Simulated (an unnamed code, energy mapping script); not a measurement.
**CrI2: energy mapping under PBE+U (3.5 eV)**

Aim: the exchange couplings of CrI2 from the energies of a few collinear orders, and the ordering temperature that they give.

Main program and level: unnamed code; PBE with U = 3.5 eV on Cr d, ortho-atomic projectors; plane waves, U on orthogonalised atomic orbitals unless named otherwise, collinear spin, no spin–orbit coupling.

This is a report of a sequence of runs, with most program output left out.

### Step 1. Starting point

Symmetry: C2/m, No. 12, monoclinic system. The conventional cell has a = 7.871 Å, b = 3.947 Å, c = 8.096 Å, α = 90.00°, β = 115.40°, γ = 90.00°. Nearest to Cr lie 6 I at 2.74 to 3.37 Å. Nearest to I lie 3 Cr at 2.74 to 3.37 Å. Farther neighbours and most contacts between anions are not listed.

The cell comes from a database of computed structures, and need not be the one that the compound takes in experiment.

A Hubbard U penalises fractional filling of the shell. It raises the cost of virtual hops to the neighbours, so couplings that rest on such hops usually weaken.

### Step 2. Which atoms carry moments

One run in the crystal's own cell, under PBE with U = 3.15 eV on Cr d, ortho-atomic projectors, shows which elements keep a moment. Transition or f elements with 0.3 μB or more enter the spin model; moments induced on other atoms do not.

Input file input.yaml:

```yaml
crystal:
  lattice:
    - [3.935452, -1.973483, 0.0]
    - [3.935452, 1.973483, 0.0]
    - [-3.472495, 0.0, 7.313896]
  atoms:
    - { symbol: Cr, position: [0.0, 0.0, 0.0], spin: 3.0 }
    - { symbol: I, position: [0.276363, 0.276363, 0.776738] }
    - { symbol: I, position: [0.723637, 0.723637, 0.223262] }
magnetization:
  spin_polarized: true
kpoints:
  mp_grid: { grid: [8, 8, 4] }
hamiltonian:
  xc: pbe
  hubbard:
    sites: [{ species: Cr, l: d, u_eff: 3.15 }]
    projectors: ortho-atomic
scf:
  occupations: { method: fermi_dirac, width: 0.05 }
output:
  eigenvalues: true
```

Started as:

```sh
> dft run input.yaml --threads 4 --pin off --max-ram 8192MiB --backend cpu --events-out ev --progress --plain --runs-dir out
```

It took 16 s on 4 threads of Arm Neoverse V1, shared host; peak memory 0.77 GiB; 59 s of CPU time.

Spin moment in the sphere by atom:

```tsv
atom	spin moment in the sphere (μB)
Cr1	3.76
I2	-0.08
I3	-0.08
```

The run ends ferromagnetic; Cr carries the moments.

### Step 3. Seed run in the crystal's own cell

A corrected shell can settle in several orbital fillings. One parallel run, with an occupation width a fifth wider than the orders use, therefore is to supply the occupation matrices. All orders start from them.

Edit input.yaml of step 2 so:

```diff
@@ -16,6 +16,6 @@
   hubbard:
-    sites: [{ species: Cr, l: d, u_eff: 3.15 }]
+    sites: [{ species: Cr, l: d, u_eff: 3.5 }]
     projectors: ortho-atomic
 scf:
-  occupations: { method: fermi_dirac, width: 0.05 }
+  occupations: { method: fermi_dirac, width: 0.06 }
 output:
```

Run time: 11 s. Hardware: 4 threads; peak memory 0.76 GiB; 43 s of CPU time.

Numbers from this step:

* final state: ferromagnetic
* electrons in the corrected shells: 4.733 e
* largest moment: 3.771 μB

### Step 4. Order 1: parallel, cell A of 6 atoms

Each cell gets its own parallel run on the same mesh, so that most of the mesh error cancels in the differences.

Input file input.yaml:

```yaml
crystal:
  lattice:
    - [-3.935452, 1.973483, 0.0]
    - [3.935452, 5.920449, 0.0]
    - [-0.462957, -1.973483, -7.313896]
  atoms:
    - { symbol: Cr, position: [0.5, 0.5, 0.0], spin: 3.0 }
    - { symbol: Cr, position: [0.0, 0.0, 0.0], spin: 3.0 }
    - { symbol: I, position: [0.4738245, 0.2498125, 0.223262] }
    - { symbol: I, position: [0.9738245, 0.7498125, 0.223262] }
    - { symbol: I, position: [0.5261755, 0.7501875, 0.776738] }
    - { symbol: I, position: [0.0261755, 0.2501875, 0.776738] }
magnetization:
  spin_polarized: true
kpoints:
  mp_grid: { grid: [6, 4, 4] }
hamiltonian:
  xc: pbe
  hubbard:
    sites:
      - { species: Cr, l: d, u_eff: 3.5 }
      - { site: 0, l: d, u_eff: 3.5, starting_ns: [{ spin: up, occupation_matrix: cr1_major }, { spin: down, occupation_matrix: cr1_minor }] }
      - { site: 1, l: d, u_eff: 3.5, starting_ns: [{ spin: up, occupation_matrix: cr1_major }, { spin: down, occupation_matrix: cr1_minor }] }
    projectors: ortho-atomic
    occupation_matrices:
      cr1_major:
        matrix:
          - [0.995, 0.001, 0.0, 0.0, 0.0]
          - [0.001, 0.99, 0.0, -0.004, 0.0]
          - [0.0, 0.0, 0.589, 0.0, 0.242]
          - [0.0, -0.004, 0.0, 0.992, 0.0]
          - [0.0, 0.0, 0.242, 0.0, 0.851]
      cr1_minor:
        matrix:
          - [0.03, -0.006, 0.0, 0.002, 0.0]
          - [-0.006, 0.043, 0.0, 0.012, 0.0]
          - [0.0, 0.0, 0.134, 0.0, -0.065]
          - [0.002, 0.012, 0.0, 0.043, 0.0]
          - [0.0, 0.0, -0.065, 0.0, 0.066]
scf:
  occupations: { method: fermi_dirac, width: 0.05 }
output:
  eigenvalues: true
  write_density: true
  write_potential: true
  elf: true
  volumetric_format: npy
```

Wall time 37 s (4 threads); peak memory 1.5 GiB.

Spin moment in the sphere by atom:

```tsv
atom	spin moment in the sphere (μB)
Cr1	3.77
Cr2	3.77
I3	-0.08
I4	-0.08
I5	-0.08
I6	-0.08
```

The run ends ferromagnetic.

Spin density in the bc plane at fractional x = 0.000, with atoms of Cr and I within 0.2 Å of it.

Ten even steps from '_' (0.0 e/Å³) to '@' (5.0 e/Å³), each cell a mean:
```
**..________________________________::++
..__________________________________..::
________________________________________
________________________________________
________________________________________
________________________________________
________________________________________
________________________________________
________________________________________
________________________________________
________________________________________
________________________________________
________________________________________
________________________________________
________________________________________
________________________________________
________________________________________
________________________________________
....____________________________________
==--..________________________________..
@@==..______________________________..**
```
Columns run along b (7.1 Å), rows up along c (7.6 Å). Atoms in or near the plane, at fractional coordinates: Cr at (0.00, 0.00), I at (0.75, 0.22), I at (0.25, 0.78).

ELF in the bc plane at fractional x = 0.000, with atoms of Cr and I within 0.2 Å of it. It is the smooth field of the valence electrons, not physical close to the nuclei.

Ten even steps from '0' (0.00) to '9' (0.93), each cell a mean:
```
96225666520011111269
52267667751000001246
13676556762000001112
26763236762000001111
47642336761000000101
57753357740000000001
57776677620000000001
47887887410000000001
26788864100000000000
02465421000000000000
00011000000000123310
00000000000014677763
20000000000147888886
30000000000377777787
30000000001577545677
20000000003776223676
21111000004775223675
11111000004775445762
44211000003776667632
87411000002567776326
98412232100245542159
```
Columns run along b (7.1 Å), rows up along c (7.6 Å). Atoms in or near the plane, at fractional coordinates: Cr at (0.00, 0.00), I at (0.75, 0.22), I at (0.25, 0.78).

### Step 5. Order 2: compensated +−, cell A of 6 atoms

This order reverses 2 of the 2 neighbours at 3.95 Å, 2 of the 4 neighbours at 4.40 Å and 2 of the 4 neighbours at 7.11 Å, counted for an average magnetic atom.

Edit input.yaml of step 4 so:

```diff
@@ -7,3 +7,3 @@
     - { symbol: Cr, position: [0.5, 0.5, 0.0], spin: 3.0 }
-    - { symbol: Cr, position: [0.0, 0.0, 0.0], spin: 3.0 }
+    - { symbol: Cr, position: [0.0, 0.0, 0.0], spin: -3.0 }
     - { symbol: I, position: [0.4738245, 0.2498125, 0.223262] }
@@ -22,3 +22,3 @@
       - { site: 0, l: d, u_eff: 3.5, starting_ns: [{ spin: up, occupation_matrix: cr1_major }, { spin: down, occupation_matrix: cr1_minor }] }
-      - { site: 1, l: d, u_eff: 3.5, starting_ns: [{ spin: up, occupation_matrix: cr1_major }, { spin: down, occupation_matrix: cr1_minor }] }
+      - { site: 1, l: d, u_eff: 3.5, starting_ns: [{ spin: up, occupation_matrix: cr1_minor }, { spin: down, occupation_matrix: cr1_major }] }
     projectors: ortho-atomic
```

Wall time 20 s (4 threads); peak memory 1.4 GiB; 80 s of CPU time.

Spin moment in the sphere by atom:

```tsv
atom	spin moment in the sphere (μB)
Cr1	3.75
Cr2	-3.75
I3	-0.01
I4	0.01
I5	-0.01
I6	0.01
```

The run ends antiferromagnetic, 6.61 meV a magnetic atom above the parallel order of its cell.

Spin density in the bc plane at fractional x = 0.000, with atoms of Cr and I within 0.2 Å of it.

Ten even steps from '_' (-5.0 e/Å³) to '@' (0.0 e/Å³), each cell a mean:
```
--%%@@@@@@@@@@@@@@@@@@@@@@@@@@@@@@@@##==
%%@@@@@@@@@@@@@@@@@@@@@@@@@@@@@@@@@@%%##
@@@@@@@@@@@@@@@@@@@@@@@@@@@@@@@@@@@@@@@@
@@@@@@@@@@@@@@@@@@@@@@@@@@@@@@@@@@@@@@@@
@@@@@@@@@@@@@@@@@@@@@@@@@@@@@@@@@@@@@@@@
@@@@@@@@@@@@@@@@@@@@@@@@@@@@@@@@@@@@@@@@
@@@@@@@@@@@@@@@@@@@@@@@@@@@@@@@@@@@@@@@@
@@@@@@@@@@@@@@@@@@@@@@@@@@@@@@@@@@@@@@@@
@@@@@@@@@@@@@@@@@@@@@@@@@@@@@@@@@@@@@@@@
@@@@@@@@@@@@@@@@@@@@@@@@@@@@@@@@@@@@@@@@
@@@@@@@@@@@@@@@@@@@@@@@@@@@@@@@@@@@@@@@@
@@@@@@@@@@@@@@@@@@@@@@@@@@@@@@@@@@@@@@@@
@@@@@@@@@@@@@@@@@@@@@@@@@@@@@@@@@@@@@@@@
@@@@@@@@@@@@@@@@@@@@@@@@@@@@@@@@@@@@@@@@
@@@@@@@@@@@@@@@@@@@@@@@@@@@@@@@@@@@@@@@@
@@@@@@@@@@@@@@@@@@@@@@@@@@@@@@@@@@@@@@@@
@@@@@@@@@@@@@@@@@@@@@@@@@@@@@@@@@@@@@@@@
@@@@@@@@@@@@@@@@@@@@@@@@@@@@@@@@@@@@@@@@
%%%%@@@@@@@@@@@@@@@@@@@@@@@@@@@@@@@@@@@@
++**%%@@@@@@@@@@@@@@@@@@@@@@@@@@@@@@@@%%
__++%%@@@@@@@@@@@@@@@@@@@@@@@@@@@@@@%%--
```
Columns run along b (7.1 Å), rows up along c (7.6 Å). Atoms in or near the plane, at fractional coordinates: Cr at (0.00, 0.00), I at (0.75, 0.22), I at (0.25, 0.78).

ELF in the bc plane at fractional x = 0.000, with atoms of Cr and I within 0.2 Å of it. It is the smooth field of the valence electrons, not physical close to the nuclei.

Ten even steps from '0' (0.00) to '9' (0.93), each cell a mean:
```
96225666520011111269
52267667751000001246
13676556762000001112
26763236762000001111
47642336761000000101
57753357740000000001
57776677620000000001
47887887410000000001
26788864100000000000
02465421000000000000
00011000000000123310
00000000000014677763
20000000000147888886
30000000000378777787
30000000001577545677
20000000003776223676
21111000004775223675
11111000004775445762
44211000003776667632
87411000002567776326
98412232100245542159
```
Columns run along b (7.1 Å), rows up along c (7.6 Å). Atoms in or near the plane, at fractional coordinates: Cr at (0.00, 0.00), I at (0.75, 0.22), I at (0.25, 0.78).

### Step 6. A changed input

The input is changed once more, to see how this run answers a poor choice.

Edit input.yaml of step 5 so:

```diff
@@ -15,3 +15,3 @@
 kpoints:
-  mp_grid: { grid: [6, 4, 4] }
+  mp_grid: { grid: [6, 4, 4], kspacing: 0.3 }
 hamiltonian:
@@ -41,7 +41,4 @@
   occupations: { method: fermi_dirac, width: 0.05 }
+  max_iter: 75
 output:
   eigenvalues: true
-  write_density: true
-  write_potential: true
-  elf: true
-  volumetric_format: npy
```

Run time: 0.06 s. Hardware: 4 threads; peak memory 0.076 GiB.

The program refused the input before any cycle.

The program's message: “Error: invalid value for `kpoints.mp_grid.kspacing`: mutually exclusive with `grid` — set one or the other”

The change that led to it: kpoints.mp_grid.kspacing = 0.3.

### Step 7. Order 3: parallel, cell B of 6 atoms

The parallel order again, as the reference for this cell.

This run holds the same structure in another cell (a 4.403 → 3.947 Å, b 7.109 → 7.590 Å, c 7.590 → 7.871 Å, α 104.5 → 93.5°, β 93.6 → 90.0°, γ 97.0 → 105.1°).

Input file input.yaml:

```yaml
crystal:
  lattice:
    - [0.0, -3.946966, 0.0]
    - [0.462957, 1.973483, 7.313896]
    - [-7.870904, 0.0, 0.0]
  atoms:
    - { symbol: Cr, position: [0.5, 0.0, 0.5], spin: 3.0 }
    - { symbol: Cr, position: [0.0, 0.0, 0.0], spin: 3.0 }
    - { symbol: I, position: [0.888369, 0.776738, 0.612006] }
    - { symbol: I, position: [0.388369, 0.776738, 0.112006] }
    - { symbol: I, position: [0.611631, 0.223262, 0.887994] }
    - { symbol: I, position: [0.111631, 0.223262, 0.387994] }
magnetization:
  spin_polarized: true
kpoints:
  mp_grid: { grid: [7, 7, 4] }
hamiltonian:
  xc: pbe
  hubbard:
    sites:
      - { species: Cr, l: d, u_eff: 3.5 }
      - { site: 0, l: d, u_eff: 3.5, starting_ns: [{ spin: up, occupation_matrix: cr1_major }, { spin: down, occupation_matrix: cr1_minor }] }
      - { site: 1, l: d, u_eff: 3.5, starting_ns: [{ spin: up, occupation_matrix: cr1_major }, { spin: down, occupation_matrix: cr1_minor }] }
    projectors: ortho-atomic
    occupation_matrices:
      cr1_major:
        matrix:
          - [0.995, 0.001, 0.0, 0.0, 0.0]
          - [0.001, 0.99, 0.0, -0.004, 0.0]
          - [0.0, 0.0, 0.589, 0.0, 0.242]
          - [0.0, -0.004, 0.0, 0.992, 0.0]
          - [0.0, 0.0, 0.242, 0.0, 0.851]
      cr1_minor:
        matrix:
          - [0.03, -0.006, 0.0, 0.002, 0.0]
          - [-0.006, 0.043, 0.0, 0.012, 0.0]
          - [0.0, 0.0, 0.134, 0.0, -0.065]
          - [0.002, 0.012, 0.0, 0.043, 0.0]
          - [0.0, 0.0, -0.065, 0.0, 0.066]
scf:
  occupations: { method: fermi_dirac, width: 0.05 }
output:
  eigenvalues: true
```

Run time: 40 s. Hardware: 4 threads; peak memory 1.6 GiB.

The run ends ferromagnetic. For each magnetic atom its energy differs from the parallel run of the first cell by 0.14 meV, an error that one common reference would have brought in.

### Step 8. Order 4: compensated +−, cell B of 6 atoms

This order reverses 0 of the 2 neighbours at 3.95 Å, 4 of the 4 neighbours at 4.40 Å and 4 of the 4 neighbours at 7.11 Å, counted for an average magnetic atom.

Edit input.yaml of step 7 so:

```diff
@@ -7,3 +7,3 @@
     - { symbol: Cr, position: [0.5, 0.0, 0.5], spin: 3.0 }
-    - { symbol: Cr, position: [0.0, 0.0, 0.0], spin: 3.0 }
+    - { symbol: Cr, position: [0.0, 0.0, 0.0], spin: -3.0 }
     - { symbol: I, position: [0.888369, 0.776738, 0.612006] }
@@ -22,3 +22,3 @@
       - { site: 0, l: d, u_eff: 3.5, starting_ns: [{ spin: up, occupation_matrix: cr1_major }, { spin: down, occupation_matrix: cr1_minor }] }
-      - { site: 1, l: d, u_eff: 3.5, starting_ns: [{ spin: up, occupation_matrix: cr1_major }, { spin: down, occupation_matrix: cr1_minor }] }
+      - { site: 1, l: d, u_eff: 3.5, starting_ns: [{ spin: up, occupation_matrix: cr1_minor }, { spin: down, occupation_matrix: cr1_major }] }
     projectors: ortho-atomic
```

Wall time 39 s (4 threads); peak memory 1.6 GiB.

The run ends antiferromagnetic, 3.39 meV a magnetic atom below the parallel order of its cell.

### Step 9. Run 5 (parallel; cell C, 9 atoms)

Input file input.yaml:

```yaml
crystal:
  lattice:
    - [-3.935452, 1.973483, 0.0]
    - [0.462957, 1.973483, 7.313896]
    - [3.935452, 9.867415, 0.0]
  atoms:
    - { symbol: Cr, position: [0.666666667, 0.0, 0.666666667], spin: 3.0 }
    - { symbol: Cr, position: [0.333333333, 0.0, 0.333333333], spin: 3.0 }
    - { symbol: Cr, position: [0.0, 0.0, 0.0], spin: 3.0 }
    - { symbol: I, position: [0.723887, 0.776738, 0.499875] }
    - { symbol: I, position: [0.390553667, 0.776738, 0.166541667] }
    - { symbol: I, position: [0.057220333, 0.776738, 0.833208333] }
    - { symbol: I, position: [0.609446333, 0.223262, 0.833458333] }
    - { symbol: I, position: [0.276113, 0.223262, 0.500125] }
    - { symbol: I, position: [0.942779667, 0.223262, 0.166791667] }
magnetization:
  spin_polarized: true
kpoints:
  mp_grid: { grid: [6, 4, 3] }
hamiltonian:
  xc: pbe
  hubbard:
    sites:
      - { species: Cr, l: d, u_eff: 3.5 }
      - { site: 0, l: d, u_eff: 3.5, starting_ns: [{ spin: up, occupation_matrix: cr1_major }, { spin: down, occupation_matrix: cr1_minor }] }
      - { site: 1, l: d, u_eff: 3.5, starting_ns: [{ spin: up, occupation_matrix: cr1_major }, { spin: down, occupation_matrix: cr1_minor }] }
      - { site: 2, l: d, u_eff: 3.5, starting_ns: [{ spin: up, occupation_matrix: cr1_major }, { spin: down, occupation_matrix: cr1_minor }] }
    projectors: ortho-atomic
    occupation_matrices:
      cr1_major:
        matrix:
          - [0.995, 0.001, 0.0, 0.0, 0.0]
          - [0.001, 0.99, 0.0, -0.004, 0.0]
          - [0.0, 0.0, 0.589, 0.0, 0.242]
          - [0.0, -0.004, 0.0, 0.992, 0.0]
          - [0.0, 0.0, 0.242, 0.0, 0.851]
      cr1_minor:
        matrix:
          - [0.03, -0.006, 0.0, 0.002, 0.0]
          - [-0.006, 0.043, 0.0, 0.012, 0.0]
          - [0.0, 0.0, 0.134, 0.0, -0.065]
          - [0.002, 0.012, 0.0, 0.043, 0.0]
          - [0.0, 0.0, -0.065, 0.0, 0.066]
scf:
  occupations: { method: fermi_dirac, width: 0.05 }
output:
  eigenvalues: true
```

Elapsed: 52 s, on 4 threads; peak memory 2.2 GiB.

The run ends ferromagnetic. For each magnetic atom its energy differs from the parallel run of the first cell by 0.00 meV, an error that one common reference would have brought in.

### Step 10. Run 6 (uncompensated ++−; cell C, 9 atoms)

This order reverses 1.33 of the 2 neighbours at 3.95 Å, 1.33 of the 4 neighbours at 4.40 Å and 2.67 of the 4 neighbours at 7.11 Å, counted for an average magnetic atom.

Edit input.yaml of step 9 so:

```diff
@@ -8,3 +8,3 @@
     - { symbol: Cr, position: [0.333333333, 0.0, 0.333333333], spin: 3.0 }
-    - { symbol: Cr, position: [0.0, 0.0, 0.0], spin: 3.0 }
+    - { symbol: Cr, position: [0.0, 0.0, 0.0], spin: -3.0 }
     - { symbol: I, position: [0.723887, 0.776738, 0.499875] }
@@ -26,3 +26,3 @@
       - { site: 1, l: d, u_eff: 3.5, starting_ns: [{ spin: up, occupation_matrix: cr1_major }, { spin: down, occupation_matrix: cr1_minor }] }
-      - { site: 2, l: d, u_eff: 3.5, starting_ns: [{ spin: up, occupation_matrix: cr1_major }, { spin: down, occupation_matrix: cr1_minor }] }
+      - { site: 2, l: d, u_eff: 3.5, starting_ns: [{ spin: up, occupation_matrix: cr1_minor }, { spin: down, occupation_matrix: cr1_major }] }
     projectors: ortho-atomic
```

Wall time 67 s (4 threads); peak memory 2.4 GiB.

The run ends ferrimagnetic, 2.55 meV a magnetic atom above the parallel order of its cell.

### Step 11. Run 7 (parallel; cell D, 9 atoms)

This run holds the same structure in another cell (a 4.403 → 3.947 Å, c 10.623 → 11.970 Å, α 74.7 → 84.1°, β 85.1 → 80.5°, γ 86.4 → 74.9°).

Input file input.yaml:

```yaml
crystal:
  lattice:
    - [0.0, 3.946966, 0.0]
    - [0.462957, 1.973483, 7.313896]
    - [11.806356, 1.973483, 0.0]
  atoms:
    - { symbol: Cr, position: [0.0, 0.0, 0.0], spin: 3.0 }
    - { symbol: Cr, position: [0.333333333, 0.0, 0.333333333], spin: 3.0 }
    - { symbol: Cr, position: [0.666666667, 0.0, 0.666666667], spin: 3.0 }
    - { symbol: I, position: [0.648966333, 0.776738, 0.925329333] }
    - { symbol: I, position: [0.982299667, 0.776738, 0.258662667] }
    - { symbol: I, position: [0.315633, 0.776738, 0.591996] }
    - { symbol: I, position: [0.684367, 0.223262, 0.408004] }
    - { symbol: I, position: [0.017700333, 0.223262, 0.741337333] }
    - { symbol: I, position: [0.351033667, 0.223262, 0.074670667] }
magnetization:
  spin_polarized: true
kpoints:
  mp_grid: { grid: [7, 7, 7] }
hamiltonian:
  xc: pbe
  hubbard:
    sites:
      - { species: Cr, l: d, u_eff: 3.5 }
      - { site: 0, l: d, u_eff: 3.5, starting_ns: [{ spin: up, occupation_matrix: cr1_major }, { spin: down, occupation_matrix: cr1_minor }] }
      - { site: 1, l: d, u_eff: 3.5, starting_ns: [{ spin: up, occupation_matrix: cr1_major }, { spin: down, occupation_matrix: cr1_minor }] }
      - { site: 2, l: d, u_eff: 3.5, starting_ns: [{ spin: up, occupation_matrix: cr1_major }, { spin: down, occupation_matrix: cr1_minor }] }
    projectors: ortho-atomic
    occupation_matrices:
      cr1_major:
        matrix:
          - [0.995, 0.001, 0.0, 0.0, 0.0]
          - [0.001, 0.99, 0.0, -0.004, 0.0]
          - [0.0, 0.0, 0.589, 0.0, 0.242]
          - [0.0, -0.004, 0.0, 0.992, 0.0]
          - [0.0, 0.0, 0.242, 0.0, 0.851]
      cr1_minor:
        matrix:
          - [0.03, -0.006, 0.0, 0.002, 0.0]
          - [-0.006, 0.043, 0.0, 0.012, 0.0]
          - [0.0, 0.0, 0.134, 0.0, -0.065]
          - [0.002, 0.012, 0.0, 0.043, 0.0]
          - [0.0, 0.0, -0.065, 0.0, 0.066]
scf:
  occupations: { method: fermi_dirac, width: 0.05 }
output:
  eigenvalues: true
```

The job ended after 2.5 min (4 threads; peak memory 4.5 GiB; 9.8 min of CPU time).

The run ends ferromagnetic. For each magnetic atom its energy differs from the parallel run of the first cell by 0.11 meV, an error that one common reference would have brought in.

(Part 1 of 2 ends here.)

[Logs and program files are shortened in this print: banners, set-up blocks, solver, clock and traceback lines can be left out without a mark of their own.]

[Logs are printed without paths, hosts, clocks, repeated set-up lines and the standing remarks that a program may print on its own settings, such as how far it seeks lower states.]

[Hosts, paths, dates, database ids (printed as entryN), source tags and the programs' standing remarks are cut or masked in the printed files.]

[Where a cell is said to come from a database of computed structures, the database is the Materials Project.]
